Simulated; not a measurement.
**Magnetic state of EuSi2Pd2 from several starts**

Wanted: the moments of EuSi2Pd2 and the energy of each order that was tried.

Method: LDA with U = 6 eV on Eu f; plane-wave spin-polarised DFT, collinear, default PAW files, self-consistent single point.

**1. Starting point**

It takes space group I4/mmm (No. 139, tetragonal). The conventional cell has a = 4.237 Å, b = 4.237 Å, c = 9.953 Å, α = 90.00°, β = 90.00°, γ = 90.00°. Nearest to Eu lie 10 Si at 3.23 to 3.77 Å and 8 Pd at 3.27 Å. Nearest to Si lie 1 Si at 2.42 Å and 4 Pd at 2.47 Å and 5 Eu at 3.23 to 3.77 Å. Nearest to Pd lie 4 Si at 2.47 Å and 4 Pd at 3.00 Å and 4 Eu at 3.27 Å. Farther neighbours are not listed.

As a file:

```cif
data_structure
_symmetry_space_group_name_H-M 'P 1'
_symmetry_Int_Tables_number 1
_cell_length_a 5.8086
_cell_length_b 5.8086
_cell_length_c 5.8086
_cell_angle_alpha 137.222
_cell_angle_beta 137.222
_cell_angle_gamma 62.097
_cell_volume 89.33
loop_
_atom_site_label
_atom_site_type_symbol
_atom_site_fract_x
_atom_site_fract_y
_atom_site_fract_z
_atom_site_occupancy
Eu1 Eu 0.00000 0.00000 0.00000 1
Si2 Si 0.62155 0.62155 0.00000 1
Si3 Si 0.37845 0.37845 0.00000 1
Pd4 Pd 0.25000 0.75000 0.50000 1
Pd5 Pd 0.75000 0.25000 0.50000 1
```

**2. Run 1 (ferro +)**

A self-consistent run from these starting moments shows which magnetic state they lead to.

All moments start parallel, the simplest order.

Input file input.yaml:

```yaml
crystal:
  lattice:
    - [-2.1183862774, 2.1183862774, 4.9763781009]
    - [2.1183862774, -2.1183862774, 4.9763781009]
    - [2.1183862774, 2.1183862774, -4.9763781009]
  atoms:
    - { symbol: Eu, position: [0.0, 0.0, 0.0], spin: 7.0 }
    - { symbol: Si, position: [0.62154716, 0.62154716, 0.0] }
    - { symbol: Si, position: [0.37845284, 0.37845284, 0.0] }
    - { symbol: Pd, position: [0.25, 0.75, 0.5] }
    - { symbol: Pd, position: [0.75, 0.25, 0.5] }
magnetization:
  spin_polarized: true
kpoints:
  mp_grid: { grid: [12, 12, 12] }
hamiltonian:
  xc: lda
  hubbard:
    sites: [{ species: Eu, l: f, u_eff: 6.0 }]
    projectors: ortho-atomic
scf:
  occupations: { method: fermi_dirac, width: 0.1 }
  lower_state_search: "off"
checkpoint:
  write: ground.run
  compress: false
  write_wavefunctions: false
  write_every: 100000
```

Started as:

```
$ dft run input.yaml --threads 4 --pin off --max-ram 8192MiB --backend cpu --events-out ev --progress --plain --runs-dir out
```

Planned after this: run 2 (antiferro q=(0,0,1/2) +−); run 3 (antiferro q=(0,1/2,0) +−); run 4 (antiferro q=(1/2,1/2,1/2) +−); energies of the orders; do the couplings give these energies?. Settings of the main run: cutoff 420 eV, 12×12×12 k-mesh, Fermi-Dirac occupations, smearing width 0.1 eV, search for lower states off, start orbitals atoms, PAW set soft 2.

In doubt: couplings from runs with rigid moments are approximate, which bears on exchange couplings and what follows from them.

Q: Predict the largest site moment in that state.

Of the runs that finished, the antiferromagnetic state from the start «antiferro q=(1/2,1/2,1/2) +−» lies lowest, with moments up to 6.88 μB, 0.41 meV a magnetic atom below the next, another antiferromagnetic state. The two lowest states lie so close that the mesh, the functional or spin–orbit coupling could swap them. The moments on Eu change by no more than 1 % between the orders, so they keep their size.

| Quantity | Value |
| --- | --- |
| lowest state found | antiferromagnetic (started as antiferro q=(1/2,1/2,1/2) +−) |
| largest site moment in that state | 6.88 μB |
| net moment a cell in that state | 0 μB |
| next state | antiferromagnetic, 0.409 meV a magnetic atom higher |

The couplings rank the orders otherwise than the self-consistent runs; why was not tested. These are free energies at a smearing of 0.1 eV; extrapolated to zero width the step to the next state is 0.719 meV a magnetic atom.

Wall times in the study that this comes from, which may hold more runs than are used here (LDA+U, spin-polarised, EuSi2Pd2, cutoff 420 eV), all on 4 threads of Intel Xeon Platinum 8488C (Sapphire Rapids), shared host:

| run | atoms | k-mesh | wall time |
| --- | --- | --- | --- |
| SCF | 5 | 12×12×12 | 18 s |
| SCF | 10 | 12×12×6 | 38 s |
| SCF | 10 | 12×6×12 | 63 s |
| SCF | 10 | 6×12×12 | 29 s |
| SCF, exchange couplings and bands, from a saved state | 10 | 6×12×12 | 5.3 min |

Each time is that of one step. Some steps read the files of earlier runs, which need not all be listed here.

[Logs and program files are shortened in this print: banners, set-up blocks, solver, clock and traceback lines can be left out without a mark of their own.]

[Logs are printed without paths, hosts, clocks, repeated set-up lines and the standing remarks that a program may print on its own settings, such as how far it seeks lower states.]

[Hosts, paths, dates, database ids (printed as entryN), source tags and the programs' standing remarks are cut or masked in the printed files.]

[Where a cell is said to come from a database of computed structures, the database is the Materials Project.]
